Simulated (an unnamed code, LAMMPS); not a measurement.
# Glassy 69SiO2-19Al2O3-6SrO-6Li2O (mol %) (106 atoms): cost and accuracy of settings

Aim: see how far forces, energy, pressure and gap of glassy 69SiO2-19Al2O3-6SrO-6Li2O (mol %) (106 atoms) move when the settings change, and what each change costs. A setting counts as converged where the r.m.s. difference of forces stays under 1 % of the r.m.s. force.

Method: Kohn-Sham DFT, PBE, PAW (set soft_2), plane waves, in the unnamed code.

Most raw output is cut from this account.

## (1) The starting structure

The cell holds 106 atoms: 22 Si, 12 Al, 2 Sr, 4 Li and 66 O. Cell: a = 11.659 Å, b = 11.659 Å, c = 11.659 Å, α = 90.0°, β = 90.0°, γ = 90.0°. 106 atoms (22 Si, 12 Al, 2 Sr, 4 Li, 66 O) placed at random at 2.31 g/cm³, melted at 4000 K for 10 ps at fixed volume with the Morse and Coulomb pair potential with partial charges (Pedone, Malavasi, Menziani, Cormack and Segre, J. Phys. Chem. B 110, 11780 (2006)). Quenched from 4000 K to 300 K at 50 K/ps and fixed volume, held 5 ps.

Limits known from the start: The quench rate of 50 K/ps is many orders above laboratory rates, so the cell is likely richer in defects and strain than a real sample. The starting topology of bonds comes from the classical model, and needn't be the one that DFT or experiment would give. Sampling is at Γ alone, for a cell whose shortest periodic width is 12 Å.

## (2) Making the structure

A classical potential makes the cell.

This step: classical MD, Morse and Coulomb pair potential with partial charges (Pedone, Malavasi, Menziani, Cormack and Segre, J. Phys. Chem. B 110, 11780 (2006)) (LAMMPS 22 Jul 2025 - Update 4).

in.lmp reads:

```
# melt-quench of Si22Al12Sr2Li4O66
units metal
atom_style charge
boundary p p p
region box block 0 11.6585 0 11.6585 0 11.6585
create_box 5 box
mass 1 28.0850   # Si
mass 2 26.9815   # Al
mass 3 87.6200   # Sr
mass 4 6.9400   # Li
mass 5 15.9990   # O
create_atoms 1 random 22 341389 NULL overlap 1.5 maxtry 2000
create_atoms 2 random 12 341396 NULL overlap 1.5 maxtry 2000
create_atoms 3 random 2 341403 NULL overlap 1.5 maxtry 2000
create_atoms 4 random 4 341410 NULL overlap 1.5 maxtry 2000
create_atoms 5 random 66 341417 NULL overlap 1.5 maxtry 2000
pair_style hybrid/overlay pedone 5.5 coul/long 8.0
pair_coeff * * coul/long
pair_coeff 1 5 pedone 0.340554 2.006700 2.100000 1   # Si-O
pair_coeff 2 5 pedone 0.361581 1.900442 2.164818 0.9   # Al-O
pair_coeff 3 5 pedone 0.019623 1.886000 3.328330 3   # Sr-O
pair_coeff 4 5 pedone 0.001114 3.429506 2.681360 1   # Li-O
pair_coeff 5 5 pedone 0.042395 1.379316 3.618701 22   # O-O
set type 1 charge 2.4
set type 2 charge 1.8
set type 3 charge 1.2
set type 4 charge 0.6
set type 5 charge -1.2
kspace_style pppm 1.0e-4
neigh_modify delay 0 every 1 check yes
thermo_style custom step time temp pe press density
thermo_modify norm yes
timestep 0.002
thermo 100
# [... 15 lines left out ...]
fix md all nvt temp 4000 300 0.2
run 37000 post no
unfix md
thermo 1250
fix md all nvt temp 300 300 0.2
run 2500 post no
unfix md
write_dump all custom glass.dump id type xs ys zs modify sort id
```

Run with:

```
$ lmp -in in.lmp -log none -nocite
```

## (3) Plane-wave single point

The first run fixes the reference, at a cutoff of 420 eV.

input.yaml reads:

```yaml
crystal:
  lattice:
    - [11.6585, 0.0, 0.0]
    - [0.0, 11.6585, 0.0]
    - [0.0, 0.0, 11.6585]
  atoms:
    - { symbol: Si, position: [0.39825, 0.99986, 0.28599] }
    - { symbol: Si, position: [0.12796, 0.02821, 0.7849] }
    - { symbol: Si, position: [0.38412, 0.36203, 0.55335] }
    - { symbol: Si, position: [0.44328, 0.78899, 0.43654] }
    - { symbol: Si, position: [0.57804, 0.45737, 0.2899] }
    - { symbol: Si, position: [0.07953, 0.94575, 0.52133] }
    - { symbol: Si, position: [0.73481, 0.09594, 0.51929] }
    - { symbol: Si, position: [0.32203, 0.31717, 0.98943] }
    - { symbol: Si, position: [0.11976, 0.75721, 0.81497] }
    - { symbol: Si, position: [0.88888, 0.67623, 0.33102] }
    - { symbol: Si, position: [0.86821, 0.45687, 0.90338] }
    - { symbol: Si, position: [0.90547, 0.91855, 0.21152] }
    - { symbol: Si, position: [0.98916, 0.29954, 0.17714] }
    - { symbol: Si, position: [0.36505, 0.47988, 0.78597] }
    - { symbol: Si, position: [0.94742, 0.11799, 0.36974] }
    - { symbol: Si, position: [0.1741, 0.96123, 0.14935] }
    - { symbol: Si, position: [0.73484, 0.85567, 0.99694] }
    - { symbol: Si, position: [0.86188, 0.70051, 0.80979] }
    - { symbol: Si, position: [0.20807, 0.46719, 0.17516] }
    - { symbol: Si, position: [0.80099, 0.48331, 0.15882] }
    - { symbol: Si, position: [0.25425, 0.71191, 0.05375] }
    - { symbol: Si, position: [0.52285, 0.20569, 0.38972] }
    - { symbol: Al, position: [0.37937, 0.08141, 0.89214] }
    - { symbol: Al, position: [0.24127, 0.73861, 0.57034] }
    - { symbol: Al, position: [0.54955, 0.94533, 0.83542] }
    - { symbol: Al, position: [0.50031, 0.70062, 0.68107] }
    - { symbol: Al, position: [0.10943, 0.32356, 0.57023] }
    - { symbol: Al, position: [0.11938, 0.38717, 0.82084] }
    - { symbol: Al, position: [0.48008, 0.85639, 0.0683] }
    - { symbol: Al, position: [0.0999, 0.16298, 0.98013] }
    - { symbol: Al, position: [0.10914, 0.53444, 0.4136] }
    - { symbol: Al, position: [0.35129, 0.56259, 0.36251] }
    - { symbol: Al, position: [0.82665, 0.83182, 0.55878] }
    - { symbol: Al, position: [0.65899, 0.64388, 0.47505] }
    - { symbol: Sr, position: [0.81908, 0.13646, 0.83897] }
    - { symbol: Sr, position: [0.68972, 0.4265, 0.68263] }
    - { symbol: Li, position: [0.38499, 0.74776, 0.85931] }
    - { symbol: Li, position: [0.51574, 0.63813, 0.11494] }
    - { symbol: Li, position: [0.52971, 0.1535, 0.64872] }
    - { symbol: Li, position: [0.18154, 0.77876, 0.35067] }
    - { symbol: O, position: [0.85991, 0.14103, 0.47636] }
    - { symbol: O, position: [0.29681, 0.3769, 0.11314] }
    - { symbol: O, position: [0.55111, 0.3254, 0.3237] }
    - { symbol: O, position: [0.03603, 0.94569, 0.17286] }
    - { symbol: O, position: [0.18878, 0.73666, 0.70143] }
    - { symbol: O, position: [0.17673, 0.05397, 0.05092] }
    - { symbol: O, position: [0.68279, 0.95625, 0.91941] }
    - { symbol: O, position: [0.00248, 0.44917, 0.89021] }
    - { symbol: O, position: [0.96216, 0.88235, 0.53665] }
    - { symbol: O, position: [0.38443, 0.41378, 0.90721] }
    - { symbol: O, position: [0.61095, 0.6201, 0.61809] }
    - { symbol: O, position: [0.62107, 0.79926, 0.06041] }
    - { symbol: O, position: [0.35107, 0.71045, 0.36397] }
    - { symbol: O, position: [0.87705, 0.02527, 0.28905] }
    - { symbol: O, position: [0.44042, 0.93723, 0.94324] }
    - { symbol: O, position: [0.37784, 0.19818, 0.98545] }
    - { symbol: O, position: [0.25877, 0.06885, 0.81637] }
    - { symbol: O, position: [0.80225, 0.34535, 0.87198] }
    - { symbol: O, position: [0.39522, 0.75423, 0.56961] }
    - { symbol: O, position: [0.99888, 0.21852, 0.29392] }
    - { symbol: O, position: [0.4722, 0.26584, 0.50776] }
    - { symbol: O, position: [0.79843, 0.76446, 0.91974] }
    - { symbol: O, position: [0.87335, 0.36822, 0.19361] }
    - { symbol: O, position: [0.26266, 0.99335, 0.2515] }
    - { symbol: O, position: [0.99552, 0.70732, 0.81816] }
    - { symbol: O, position: [0.90706, 0.80532, 0.27896] }
    - { symbol: O, position: [0.38989, 0.47028, 0.46537] }
    - { symbol: O, position: [0.20501, 0.60883, 0.50352] }
    - { symbol: O, position: [0.25468, 0.31816, 0.54527] }
    - { symbol: O, position: [0.20736, 0.82711, 0.12277] }
    - { symbol: O, position: [0.82641, 0.90562, 0.09584] }
    - { symbol: O, position: [0.74468, 0.9564, 0.54302] }
    - { symbol: O, position: [0.04662, 0.10458, 0.86039] }
    - { symbol: O, position: [0.42414, 0.91433, 0.40119] }
    - { symbol: O, position: [0.64262, 0.14033, 0.4218] }
    - { symbol: O, position: [0.533, 0.82297, 0.75452] }
    - { symbol: O, position: [0.43762, 0.12035, 0.32702] }
    - { symbol: O, position: [0.8332, 0.49943, 0.028] }
    [... 22 atom lines left out ...]
    - { symbol: O, position: [0.21995, 0.59822, 0.11114] }
    - { symbol: O, position: [0.05328, 0.41768, 0.48422] }
    - { symbol: O, position: [0.66937, 0.4634, 0.1865] }
    - { symbol: O, position: [0.20448, 0.71843, 0.92192] }
    - { symbol: O, position: [0.07109, 0.30906, 0.70651] }
    - { symbol: O, position: [0.00531, 0.62586, 0.37789] }
kpoints:
  mp_grid: { grid: [1, 1, 1] }
hamiltonian:
  xc: pbe
scf:
  occupations: { method: fixed }
output:
  forces: true
  stress: true
  populations: true
  dos:
    method: { smearing: { sigma: 0.1 } }
    de: 0.1
    projected: { site_lists: { Al: [Al], Li: [Li], O: [O], Si: [Si], Sr: [Sr] } }
  eigenvalues: true
  write_density: true
  write_potential: true
  volumetric_format: npy
  elf: true
```

Run with:

```
$ dft run input.yaml --threads 8 --pin off --max-ram 15872MiB --backend cpu --events-out ev --progress --plain --runs-dir out
```

Elapsed: 15 s, on 8 threads of Arm Neoverse V1, shared host; peak memory 2 GiB; 1.9 min of CPU time.

The program notes that the exchange-correlation potential is rough where the density is thin.

The run gave:

* free energy: -65916.7839 eV
* free energy per atom: -621.8565 eV/atom
* SCF cycles: 9
* pressure: 3.36 GPa
* r.m.s. force component: 1.287 eV/Å
* longest force: 4.535 eV/Å
* Fermi energy: 2.622 eV
* gap (highest filled to lowest empty level): 3.283 eV
* spilling of the projection: 0.01196

The r.m.s. force component of 1.3 eV/Å and the pressure of 3.4 GPa set the scale for the differences below.

## (4) Functional BLYP

BLYP pairs Becke exchange with LYP correlation, a common choice for molecules and liquids; it tends to underbind solids.

This step: Kohn-Sham DFT, BLYP, PAW (set soft_2), plane waves (unnamed code).

input.yaml, the sections that differ from step 3:

```yaml
hamiltonian:
  xc: blyp
output:
  forces: true
  stress: true
  populations: true
  dos:
    method: { smearing: { sigma: 0.08 } }
    de: 0.1
    projected: { site_lists: { Al: [Al], Li: [Li], O: [O], Si: [Si], Sr: [Sr] } }
  eigenvalues: true
# crystal, kpoints, scf: as in step 3
```

Run time: 15 s. Hardware: 8 threads; peak memory 2 GiB; 1.9 min of CPU time.

Forces differ from the reference by 34 meV/Å r.m.s., 2.6 % of their size; the pressure by +1.2 GPa and the gap by -0.011 eV.

## (5) JTH PAW set (1380 eV)

The potentials are swapped, which tests an error that a higher cutoff doesn't remove. Both sets freeze the same number of core electrons. Besides, the cutoff goes from 420 to 1380 eV.

This step: Kohn-Sham DFT, PBE, PAW (jth set), plane waves (unnamed code).

input.yaml: that of step 4 with these lines changed.

```diff
@@ -10,3 +10,4 @@
 hamiltonian:
-  xc: blyp
+  xc: pbe
+  pseudopotentials: { kind: paw, source: jth }
 scf:
@@ -18,3 +19,3 @@
   dos:
-    method: { smearing: { sigma: 0.08 } }
+    method: { smearing: { sigma: 0.1 } }
     de: 0.1
```

Wall time 1.9 min (8 threads); peak memory 13 GiB.

Notices of the run: radial quadrature taken.

Keys that differ from the reference: hamiltonian.pseudopotentials.kind = "paw" and hamiltonian.pseudopotentials.source = "jth".

Forces differ from the reference by 96 meV/Å r.m.s., 7.4 % of their size; the pressure by -0.75 GPa. It took 1.9 min and 13 cycles; the reference's time can't be set against it, since the two runs asked for unlike analyses.

## (6) Dispersion D3(BJ)+ATM

Semilocal functionals miss long-range dispersion, so a term for it is added. Such a term doesn't depend on the density, so the levels stay.

This step: Kohn-Sham DFT, PBE+D3(BJ) with three-body term, PAW (set soft_2), plane waves (unnamed code).

input.yaml: that of step 5 with these lines changed.

```diff
@@ -11,3 +11,3 @@
   xc: pbe
-  pseudopotentials: { kind: paw, source: jth }
+  dispersion: d3bjatm
 scf:
@@ -17,3 +17,3 @@
   stress: true
-  populations: true
+  populations: intrinsic
   dos:
```

Elapsed: 15 s, on 8 threads; peak memory 2.1 GiB; 1.9 min of CPU time.

Forces differ from the reference by 9.1 meV/Å r.m.s., 0.71 % of their size; the pressure by -1.3 GPa.

## (7) Accuracy high

The program's preset is set to high. The cutoff stays at 420 eV, so this doesn't test the plane-wave basis.

This step: Kohn-Sham DFT, PBE, PAW (set soft_2), plane waves (unnamed code).

input.yaml: that of step 6 with these lines changed.

```diff
@@ -11,3 +11,2 @@
   xc: pbe
-  dispersion: d3bjatm
 scf:
@@ -23 +22,2 @@
   eigenvalues: true
+accuracy: high
```

Wall time 17 s (8 threads); peak memory 2.2 GiB.

Forces differ from the reference by 0.014 meV/Å r.m.s., 0.0011 % of their size, well within a tolerance of 1 %.

## (8) A changed input

The input is spoilt on purpose; the run shows how that looks.

input.yaml reads:

```yaml
crystal:
  lattice:
    - [11.6585, 0.0, 0.0]
    - [0.0, 11.6585, 0.0]
    - [0.0, 0.0, 11.6585]
  atoms:
    - { symbol: Si, position: [0.39825, 0.99986, 0.28599], spin: 2.0 }
    - { symbol: Si, position: [0.12796, 0.02821, 0.7849] }
    - { symbol: Si, position: [0.38412, 0.36203, 0.55335] }
    - { symbol: Si, position: [0.44328, 0.78899, 0.43654] }
    - { symbol: Si, position: [0.57804, 0.45737, 0.2899] }
    - { symbol: Si, position: [0.07953, 0.94575, 0.52133] }
    - { symbol: Si, position: [0.73481, 0.09594, 0.51929] }
    - { symbol: Si, position: [0.32203, 0.31717, 0.98943] }
    - { symbol: Si, position: [0.11976, 0.75721, 0.81497] }
    - { symbol: Si, position: [0.88888, 0.67623, 0.33102] }
    - { symbol: Si, position: [0.86821, 0.45687, 0.90338] }
    - { symbol: Si, position: [0.90547, 0.91855, 0.21152] }
    - { symbol: Si, position: [0.98916, 0.29954, 0.17714] }
    - { symbol: Si, position: [0.36505, 0.47988, 0.78597] }
    - { symbol: Si, position: [0.94742, 0.11799, 0.36974] }
    - { symbol: Si, position: [0.1741, 0.96123, 0.14935] }
    - { symbol: Si, position: [0.73484, 0.85567, 0.99694] }
    - { symbol: Si, position: [0.86188, 0.70051, 0.80979] }
    - { symbol: Si, position: [0.20807, 0.46719, 0.17516] }
    - { symbol: Si, position: [0.80099, 0.48331, 0.15882] }
    - { symbol: Si, position: [0.25425, 0.71191, 0.05375] }
    - { symbol: Si, position: [0.52285, 0.20569, 0.38972] }
    - { symbol: Al, position: [0.37937, 0.08141, 0.89214] }
    - { symbol: Al, position: [0.24127, 0.73861, 0.57034] }
    - { symbol: Al, position: [0.54955, 0.94533, 0.83542] }
    - { symbol: Al, position: [0.50031, 0.70062, 0.68107] }
    - { symbol: Al, position: [0.10943, 0.32356, 0.57023] }
    - { symbol: Al, position: [0.11938, 0.38717, 0.82084] }
    - { symbol: Al, position: [0.48008, 0.85639, 0.0683] }
    - { symbol: Al, position: [0.0999, 0.16298, 0.98013] }
    - { symbol: Al, position: [0.10914, 0.53444, 0.4136] }
    - { symbol: Al, position: [0.35129, 0.56259, 0.36251] }
    - { symbol: Al, position: [0.82665, 0.83182, 0.55878] }
    - { symbol: Al, position: [0.65899, 0.64388, 0.47505] }
    - { symbol: Sr, position: [0.81908, 0.13646, 0.83897] }
    - { symbol: Sr, position: [0.68972, 0.4265, 0.68263] }
    - { symbol: Li, position: [0.38499, 0.74776, 0.85931] }
    - { symbol: Li, position: [0.51574, 0.63813, 0.11494] }
    - { symbol: Li, position: [0.52971, 0.1535, 0.64872] }
    - { symbol: Li, position: [0.18154, 0.77876, 0.35067] }
    - { symbol: O, position: [0.85991, 0.14103, 0.47636] }
    - { symbol: O, position: [0.29681, 0.3769, 0.11314] }
    - { symbol: O, position: [0.55111, 0.3254, 0.3237] }
    - { symbol: O, position: [0.03603, 0.94569, 0.17286] }
    - { symbol: O, position: [0.18878, 0.73666, 0.70143] }
    - { symbol: O, position: [0.17673, 0.05397, 0.05092] }
    - { symbol: O, position: [0.68279, 0.95625, 0.91941] }
    - { symbol: O, position: [0.00248, 0.44917, 0.89021] }
    - { symbol: O, position: [0.96216, 0.88235, 0.53665] }
    - { symbol: O, position: [0.38443, 0.41378, 0.90721] }
    - { symbol: O, position: [0.61095, 0.6201, 0.61809] }
    - { symbol: O, position: [0.62107, 0.79926, 0.06041] }
    - { symbol: O, position: [0.35107, 0.71045, 0.36397] }
    - { symbol: O, position: [0.87705, 0.02527, 0.28905] }
    - { symbol: O, position: [0.44042, 0.93723, 0.94324] }
    - { symbol: O, position: [0.37784, 0.19818, 0.98545] }
    - { symbol: O, position: [0.25877, 0.06885, 0.81637] }
    - { symbol: O, position: [0.80225, 0.34535, 0.87198] }
    - { symbol: O, position: [0.39522, 0.75423, 0.56961] }
    - { symbol: O, position: [0.99888, 0.21852, 0.29392] }
    - { symbol: O, position: [0.4722, 0.26584, 0.50776] }
    - { symbol: O, position: [0.79843, 0.76446, 0.91974] }
    - { symbol: O, position: [0.87335, 0.36822, 0.19361] }
    - { symbol: O, position: [0.26266, 0.99335, 0.2515] }
    - { symbol: O, position: [0.99552, 0.70732, 0.81816] }
    - { symbol: O, position: [0.90706, 0.80532, 0.27896] }
    - { symbol: O, position: [0.38989, 0.47028, 0.46537] }
    - { symbol: O, position: [0.20501, 0.60883, 0.50352] }
    - { symbol: O, position: [0.25468, 0.31816, 0.54527] }
    - { symbol: O, position: [0.20736, 0.82711, 0.12277] }
    - { symbol: O, position: [0.82641, 0.90562, 0.09584] }
    - { symbol: O, position: [0.74468, 0.9564, 0.54302] }
    - { symbol: O, position: [0.04662, 0.10458, 0.86039] }
    - { symbol: O, position: [0.42414, 0.91433, 0.40119] }
    - { symbol: O, position: [0.64262, 0.14033, 0.4218] }
    - { symbol: O, position: [0.533, 0.82297, 0.75452] }
    - { symbol: O, position: [0.43762, 0.12035, 0.32702] }
    - { symbol: O, position: [0.8332, 0.49943, 0.028] }
    [... 22 atom lines left out ...]
    - { symbol: O, position: [0.21995, 0.59822, 0.11114] }
    - { symbol: O, position: [0.05328, 0.41768, 0.48422] }
    - { symbol: O, position: [0.66937, 0.4634, 0.1865] }
    - { symbol: O, position: [0.20448, 0.71843, 0.92192] }
    - { symbol: O, position: [0.07109, 0.30906, 0.70651] }
    - { symbol: O, position: [0.00531, 0.62586, 0.37789] }
kpoints:
  mp_grid: { grid: [1, 1, 1] }
hamiltonian:
  xc: pbe
scf:
  occupations: { method: fixed }
  max_iter: 80
output:
  forces: true
```

The job ended after 0.03 s (8 threads; peak memory 0.031 GiB).

The run ended with an error.

The program's message: “Error: inconsistent input (magnetization.spin_polarized): false but per-atom `spin:`, `per_species`, `initial_magnetization`, `magnetic_field`, or `spin_locking` is set”

The fault in the input: a moment without spin polarisation (crystal.atoms[0].spin = 2.0). The fix is to switch spin polarisation on, or take the moment out.

## (9) Cost against change

Differences are against the plane-wave reference (Kohn-Sham DFT, PBE, PAW (set soft_2), plane waves), whose r.m.s. force component is 1.29 eV/Å. Energies are set beside the reference only for runs with its functional, potentials and electron count. Times are for 8 threads of Arm Neoverse V1, shared host. The reference's time includes ELF and grids, which some other runs skip.

| run | Δ force, r.m.s. (meV/Å) | share of r.m.s. force (%) | Δ energy (meV/atom) | Δ pressure (GPa) | Δ gap (eV) | cycles | time | host memory (GiB) |
| --- | --- | --- | --- | --- | --- | --- | --- | --- |
| reference | - | - | - | - | - | 9 | 15 s | 2.0 |
| functional BLYP | 33.6 | 2.61 | - | 1.21 | -0.0115 | 10 | 15 s | 2.0 |
| JTH PAW set (1380 eV) | 95.5 | 7.42 | - | -0.755 | 5.0e-4 | 13 | 1.9 min | 13 |
| dispersion D3(BJ)+ATM | 9.13 | 0.709 | - | -1.35 | 0 | 9 | 15 s | 2.1 |
| accuracy high | 0.014 | 0.0011 | 0 | 0 | 0 | 11 | 17 s | 2.2 |

[end of part 1 of 2]

[Logs are printed without paths, hosts, clocks, repeated set-up lines and the standing remarks that a program may print on its own settings, such as how far it seeks lower states.]

[Hosts, paths, dates, database ids (printed as entryN), source tags and the programs' standing remarks are cut or masked in the printed files.]
